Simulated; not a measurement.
# B (R-3m): the host for defect calculations, part 3 of 3

Before any defect goes in: B (R-3m) at rest, and how it screens a charge.

Plane-wave PAW DFPT, PBEsol; dielectric tensors, Born charges and zone-centre modes of the host; PAW set soft_1 (the session's first sound run).

So far. Step 2 (Dielectric tensors of the host): The principal values of the electronic dielectric tensor are 7.74, 10.40 and 10.40. The principal values of the static dielectric tensor are 7.78, 10.57 and 10.57.

### 6. Defect free supercell relaxed from displaced atoms

This step: plane-wave PAW DFT, PBEsol; relaxation of the defect-free supercell from random displacements, a test of the host's stability; PAW set soft_1.

The input, pristine.rattled/input.yaml:

```yaml
crystal:
  lattice:
    - [4.8762878501, 2.8153261029, 8.3328661714]
    - [-4.8762878501, 2.8153261029, 8.3328661714]
    - [0.0, -5.6306522058, 8.3328661714]
  atoms:
    - { symbol: B, position: [0.0053085715, 0.3269115086, 0.0053085715] }
    - { symbol: B, position: [0.0053085715, 0.0053085715, 0.3269115086] }
    - { symbol: B, position: [0.3269115086, 0.0053085715, 0.0053085715] }
    - { symbol: B, position: [0.1730884914, 0.4946914285, 0.4946914285] }
    - { symbol: B, position: [0.4946914285, 0.1730884914, 0.4946914285] }
    - { symbol: B, position: [0.4946914285, 0.4946914285, 0.1730884914] }
    - { symbol: B, position: [0.1107941732, 0.3149040597, 0.1107941732] }
    - { symbol: B, position: [0.1107941732, 0.1107941732, 0.3149040597] }
    - { symbol: B, position: [0.3149040597, 0.1107941732, 0.1107941732] }
    - { symbol: B, position: [0.1850959403, 0.3892058268, 0.3892058268] }
    - { symbol: B, position: [0.3892058268, 0.1850959403, 0.3892058268] }
    - { symbol: B, position: [0.3892058268, 0.3892058268, 0.1850959403] }
    - { symbol: B, position: [0.0053085715, 0.3269115086, 0.5053085715] }
    - { symbol: B, position: [0.0053085715, 0.0053085715, 0.8269115086] }
    - { symbol: B, position: [0.3269115086, 0.0053085715, 0.5053085715] }
    - { symbol: B, position: [0.1730884914, 0.4946914285, 0.9946914285] }
    - { symbol: B, position: [0.4946914285, 0.1730884914, 0.9946914285] }
    - { symbol: B, position: [0.4946914285, 0.4946914285, 0.6730884914] }
    - { symbol: B, position: [0.1107941732, 0.3149040597, 0.6107941732] }
    - { symbol: B, position: [0.1107941732, 0.1107941732, 0.8149040597] }
    - { symbol: B, position: [0.3149040597, 0.1107941732, 0.6107941732] }
    - { symbol: B, position: [0.1850959403, 0.3892058268, 0.8892058268] }
    - { symbol: B, position: [0.3892058268, 0.1850959403, 0.8892058268] }
    - { symbol: B, position: [0.3892058268, 0.3892058268, 0.6850959403] }
    - { symbol: B, position: [0.0053085715, 0.8269115086, 0.0053085715] }
    - { symbol: B, position: [0.0053085715, 0.5053085715, 0.3269115086] }
    - { symbol: B, position: [0.3269115086, 0.5053085715, 0.0053085715] }
    - { symbol: B, position: [0.1730884914, 0.9946914285, 0.4946914285] }
    - { symbol: B, position: [0.4946914285, 0.6730884914, 0.4946914285] }
    - { symbol: B, position: [0.4946914285, 0.9946914285, 0.1730884914] }
[... 60 atom lines left out ...]
    - { symbol: B, position: [0.6107941732, 0.8149040597, 0.6107941732] }
    - { symbol: B, position: [0.6107941732, 0.6107941732, 0.8149040597] }
    - { symbol: B, position: [0.8149040597, 0.6107941732, 0.6107941732] }
    - { symbol: B, position: [0.6850959403, 0.8892058268, 0.8892058268] }
    - { symbol: B, position: [0.8892058268, 0.6850959403, 0.8892058268] }
    - { symbol: B, position: [0.8892058268, 0.8892058268, 0.6850959403] }
basis:
  ecutwfc: 420
  xc_grid: 2
hamiltonian:
  xc: pbesol
  pseudopotentials: { kind: paw, paw: { folder: soft_1 }, xc_functional: pbe }
kpoints:
  mp_grid: { grid: [1, 1, 1], shift: [0.25, 0.25, 0.25] }
scf:
  occupations: { method: fermi_dirac, width: 0.01 }
  max_iter: 80
output:
  forces: true
relax:
  f_tol: 0.01
  max_steps: 120
  random_displacement: { amplitude: 0.08, seed: 5746 }
checkpoint:
  write: "../pristine.rattled.run"
  compress: false
  write_wavefunctions: false
  write_every: 100000
```

On the command line:

```console
dft run input.yaml --threads 4 --pin off --max-ram 7536MiB --backend cpu --events-out ev --progress --plain --runs-dir out
```

Numbers of over 12 decimals in the logs are rounded to 6 here.

Output:

```text
[...]
Crystal: 96 atoms, lattice volume = 686.379 Å³
Basis set: ecut = 420 eV, 13449 PW (Γ), exchange–correlation on 144×144×144 points (8 copies of the dense FFT grid, shifted against one another)
Bands: 240, of which v1, the nominal top of the filled ones, is band 144 counted from 1 (143 counted from 0)
Symmetry: 1 space group operations
k-points: 1
[...]
SCF iter   1: F=—  HF=-14685.846368 eV  |F-HF|=—  |Δ(HF+E_count)|=         —  Δρ=9.85e-2  dr2=1.03e2  ethr=3.10e-3  ⟨swp⟩=5.0  Hψ=972  notcnv=0  defer=72
[...]
SCF iter   8: F=-14648.450735 eV  HF=-14648.450735 eV  |F-HF|=5.47e-8  |Δ(HF+E_count)|=   4.06e-6  Δρ=4.15e-6  dr2=9.69e-8  ethr=8.68e-10  ⟨swp⟩=4.0  Hψ=674  notcnv=0
SCF 1 converged in 8 iterations: F = -14648.450735 eV  dr2 = 9.69e-8
[...]
relax step   1: F+E_penalty+E_count = -14648.45073485 eV  Δ(F+E_penalty+E_count) = +0.000e0 eV  max|allowed force component| = 3.265e0 eV/Å  Δτ_max = 0.0000 Å  (8 SCF iters, dr2 threshold 2.50e-6 eV, accepted)
[...]
relax step   2: F+E_penalty+E_count = -14653.34800442 eV  Δ(F+E_penalty+E_count) = -4.897e0 eV  max|allowed force component| = 1.659e0 eV/Å  Δτ_max = 0.0775 Å  (5 SCF iters, dr2 threshold 1.00e-4 eV, accepted)
relax step   3: F+E_penalty+E_count = -14655.40998451 eV  Δ(F+E_penalty+E_count) = -2.062e0 eV  max|allowed force component| = 1.744e-1 eV/Å  Δτ_max = 0.0738 Å  (5 SCF iters, dr2 threshold 1.00e-4 eV, accepted)
relax step   4: F+E_penalty+E_count = -14655.43373857 eV  Δ(F+E_penalty+E_count) = -2.375e-2 eV  max|allowed force component| = 2.691e-2 eV/Å  Δτ_max = 0.0173 Å  (5 SCF iters, dr2 threshold 1.90e-6 eV, accepted)
SCF iter   1: F=—  HF=-14655.434748 eV  |F-HF|=—  |Δ(HF+E_count)|=         —  Δρ=4.16e-4  dr2=1.08e-3  ethr=5.48e-6  ⟨swp⟩=2.0  Hψ=435  notcnv=0  defer=89
[...]
SCF iter   5: F=-14655.434608 eV  HF=-14655.434608 eV  |F-HF|=1.20e-10  |Δ(HF+E_count)|=   2.36e-8  Δρ=1.65e-6  dr2=1.46e-8  ethr=3.47e-11  ⟨swp⟩=4.0  Hψ=590  notcnv=0
SCF 5 converged in 5 iterations: F = -14655.434608 eV  dr2 = 1.46e-8
relax step   5: F+E_penalty+E_count = -14655.43460802 eV  Δ(F+E_penalty+E_count) = -8.694e-4 eV  max|allowed force component| = 7.648e-3 eV/Å  Δτ_max = 0.0051 Å  (5 SCF iters, accepted)
SCF converged after 5 iterations
Free energy (F): -14655.434608 eV
[...]
Internal energy: -14655.434608 eV  (E = F + TS)
E sigma→0 (E₀):  -14655.434608 eV
Fermi energy:    9.897498 eV
[...]
--- Forces (eV/Å), atoms counted from 1 ---
  atom   1  B     -0.00044538    -0.00158054    -0.00111209
  atom   2  B     -0.00533997     0.00003246     0.00162303
  atom   3  B      0.00131912    -0.00198984    -0.00065117
  atom   4  B     -0.00156020    -0.00296130     0.00260291
  atom   5  B     -0.00099588     0.00250426    -0.00066332
  atom   6  B     -0.00316516    -0.00144403    -0.00027445
  atom   7  B      0.00247352    -0.00356228    -0.00126346
  atom   8  B      0.00593731     0.00093150    -0.00089079
  atom   9  B      0.00140425     0.00015290    -0.00094221
  atom  10  B     -0.00542877     0.00049244     0.00080000
  atom  11  B     -0.00453048    -0.00165124     0.00176090
  atom  12  B     -0.00110943    -0.00208129     0.00222794
  atom  13  B      0.00075809     0.00359124    -0.00034059
  atom  14  B     -0.00062545     0.00071718    -0.00177373
  atom  15  B     -0.00247012     0.00352348     0.00130656
  atom  16  B      0.00136691    -0.00148118    -0.00058731
  atom  17  B     -0.00000871     0.00096899     0.00004367
  atom  18  B     -0.00537560     0.00147635     0.00218863
  atom  19  B     -0.00291627    -0.00465447    -0.00110177
  atom  20  B      0.00006166    -0.00118271    -0.00143641
  atom  21  B     -0.00205027     0.00364358    -0.00193694
  atom  22  B     -0.00193368     0.00277752    -0.00143063
  atom  23  B     -0.00425673    -0.00216914     0.00103911
  atom  24  B     -0.00257588     0.00354569     0.00171404
  atom  25  B     -0.00082376     0.00397360    -0.00038529
  atom  26  B      0.00129717     0.00443851    -0.00022712
  atom  27  B      0.00010071    -0.00086069    -0.00029228
  atom  28  B      0.00031352     0.00214350     0.00216852
  atom  29  B      0.00175489     0.00255075     0.00102397
  atom  30  B     -0.00019283    -0.00113907    -0.00151902
  atom  31  B      0.00263712     0.00554138    -0.00088959
  atom  32  B      0.00278592     0.00570491    -0.00190564
  atom  33  B     -0.00161515     0.00751791     0.00006765
  atom  34  B      0.00107173     0.00042907    -0.00071376
  atom  35  B      0.00306808     0.00160639     0.00003574
  atom  36  B      0.00050942     0.00078191    -0.00078398
  atom  37  B      0.00098763     0.00104066    -0.00126298
  atom  38  B      0.00285824    -0.00224296    -0.00069399
  atom  39  B     -0.00358778    -0.00235210    -0.00237245
  atom  40  B      0.00152913     0.00245293    -0.00011928
[...]
atom  85  B      0.00208948    -0.00034775     0.00047351
  atom  86  B      0.00105864     0.00139228     0.00026933
  atom  87  B      0.00337544     0.00351572    -0.00274475
  atom  88  B     -0.00142736     0.00058614     0.00192217
  atom  89  B      0.00130510    -0.00003023     0.00187942
  atom  90  B      0.00353947     0.00061456     0.00019601
  atom  91  B      0.00455771     0.00348580    -0.00230514
  atom  92  B     -0.00151585     0.00237208    -0.00278818
  atom  93  B     -0.00013162    -0.00264599    -0.00288714
  atom  94  B      0.00323206    -0.00067077     0.00072629
  atom  95  B     -0.00308341     0.00134689     0.00027023
  atom  96  B     -0.00451336     0.00063675     0.00082152
  max |Σ_I F_I| component: 1.09e-5 eV/Å
--- Relaxed structure (5 steps of the walk, 5 accepted, 0 SCFs on fresh bases) ---
  F+E_penalty+E_count = -14655.43460802 eV   max|allowed force component| = 7.648e-3 eV/Å
  atoms:
    - { symbol: B, position: [0.005669, 0.326483, 0.005700] }
    - { symbol: B, position: [0.005688, 0.005831, 0.326323] }
    - { symbol: B, position: [0.326257, 0.005874, 0.005727] }
    - { symbol: B, position: [0.173543, 0.494317, 0.494109] }
    - { symbol: B, position: [0.494098, 0.173695, 0.494192] }
    - { symbol: B, position: [0.494162, 0.494267, 0.173564] }
    - { symbol: B, position: [0.110349, 0.315556, 0.110476] }
    - { symbol: B, position: [0.110361, 0.110630, 0.315395] }
    - { symbol: B, position: [0.315330, 0.110623, 0.110434] }
    - { symbol: B, position: [0.184455, 0.389559, 0.389414] }
    - { symbol: B, position: [0.389376, 0.184602, 0.389462] }
    - { symbol: B, position: [0.389432, 0.389517, 0.184504] }
    - { symbol: B, position: [0.005638, 0.326456, 0.505756] }
    - { symbol: B, position: [0.005709, 0.005801, 0.826347] }
    - { symbol: B, position: [0.326247, 0.005824, 0.505778] }
    - { symbol: B, position: [0.173491, 0.494301, 0.994218] }
    - { symbol: B, position: [0.494131, 0.173697, 0.994156] }
    - { symbol: B, position: [0.494150, 0.494231, 0.673589] }
    - { symbol: B, position: [0.110469, 0.315524, 0.610391] }
    - { symbol: B, position: [0.110467, 0.110508, 0.815408] }
    - { symbol: B, position: [0.315319, 0.110569, 0.610506] }
    - { symbol: B, position: [0.184462, 0.389537, 0.889493] }
    - { symbol: B, position: [0.389425, 0.184624, 0.889409] }
    - { symbol: B, position: [0.389436, 0.389498, 0.684511] }
    - { symbol: B, position: [0.005610, 0.826439, 0.005802] }
    - { symbol: B, position: [0.005584, 0.505858, 0.326391] }
    - { symbol: B, position: [0.326262, 0.505833, 0.005766] }
    - { symbol: B, position: [0.173479, 0.994306, 0.494194] }
    - { symbol: B, position: [0.494057, 0.673698, 0.494243] }
    - { symbol: B, position: [0.494111, 0.994326, 0.173555] }
    - { symbol: B, position: [0.110282, 0.815509, 0.110586] }
    - { symbol: B, position: [0.110324, 0.610599, 0.315429] }
    - { symbol: B, position: [0.315315, 0.610500, 0.110564] }
    - { symbol: B, position: [0.184441, 0.889597, 0.389440] }
    - { symbol: B, position: [0.389314, 0.684663, 0.389505] }
    - { symbol: B, position: [0.389363, 0.889607, 0.184513] }
    - { symbol: B, position: [0.005661, 0.826469, 0.505729] }
    - { symbol: B, position: [0.005717, 0.505866, 0.826290] }
    - { symbol: B, position: [0.326297, 0.505842, 0.505725] }
    - { symbol: B, position: [0.173481, 0.994264, 0.994242] }
[...]
- { symbol: B, position: [0.505632, 0.826474, 0.505754] }
    - { symbol: B, position: [0.505623, 0.505878, 0.826348] }
    - { symbol: B, position: [0.826222, 0.505860, 0.505804] }
    - { symbol: B, position: [0.673512, 0.994290, 0.994167] }
    - { symbol: B, position: [0.994106, 0.673694, 0.994177] }
    - { symbol: B, position: [0.994084, 0.994312, 0.673583] }
    - { symbol: B, position: [0.610364, 0.815555, 0.610481] }
    - { symbol: B, position: [0.610342, 0.610634, 0.815416] }
    - { symbol: B, position: [0.815351, 0.610574, 0.610501] }
    - { symbol: B, position: [0.684418, 0.889567, 0.889459] }
    - { symbol: B, position: [0.889453, 0.684629, 0.889383] }
    - { symbol: B, position: [0.889389, 0.889551, 0.684505] }
```

It took 32 s on 4 threads of Arm Neoverse V1, shared host; peak memory 1.3 GiB.

The steps of the relaxation:

```csv
step,energy less that of the first step (eV),largest force component (eV/Å)
1,0.0000,3.2649
2,-4.8973,1.6593
3,-6.9592,0.1744
4,-6.9830,0.0269
5,-6.9839,0.0076
```

The relaxation ends 73 meV an atom lower than the displaced start, with a largest force component of 0.0076 eV/Å.

### 7. Summary of results

| Item | Value |
| --- | --- |
| electronic dielectric constant | principal values (7.74, 10.40, 10.40) |
| static dielectric constant | principal values (7.78, 10.57, 10.57) |
| gap on the k-mesh of the response run (PBEsol) | 1.34 eV |
| supercell relaxed in its symmetry less the displaced and relaxed one | 0.000 eV |
| energy an atom at one point at (¼, ¼, ¼) less that on the dense mesh | 0.009 eV |

**Reading.** Step 5: First to last step the energy falls by 0.055 eV; the largest move, 0.007 Å, is that of B14 and 47 other atoms alike. Step 6: The energy fell by 6.984 eV from the randomly displaced start; against the sites as typed, B87 ends farthest off, by 0.01 Å. The displaced cell ends within 0.01 eV of the symmetric one relaxed in its symmetry, so no lower structure shows in this supercell. The k-mesh can miss the band edges, so this gap is an upper bound at this level. All at zero temperature.

[Logs are printed without paths, hosts, clocks, repeated set-up lines and the standing remarks that a program may print on its own settings, such as how far it seeks lower states.]

[Hosts, paths, dates, database ids (printed as entryN), source tags and the programs' standing remarks are cut or masked in the printed files.]

[Runs of the host that timed out are not shown.]

[For some hosts the program warned that the k-mesh of the response run may be too coarse for force constants and the static dielectric constant; such warnings are not always shown.]

[The program warned that the k-mesh of a response run behind this text may be too coarse: force constants, and the static dielectric constant and all else formed from them, are not shown converged.]
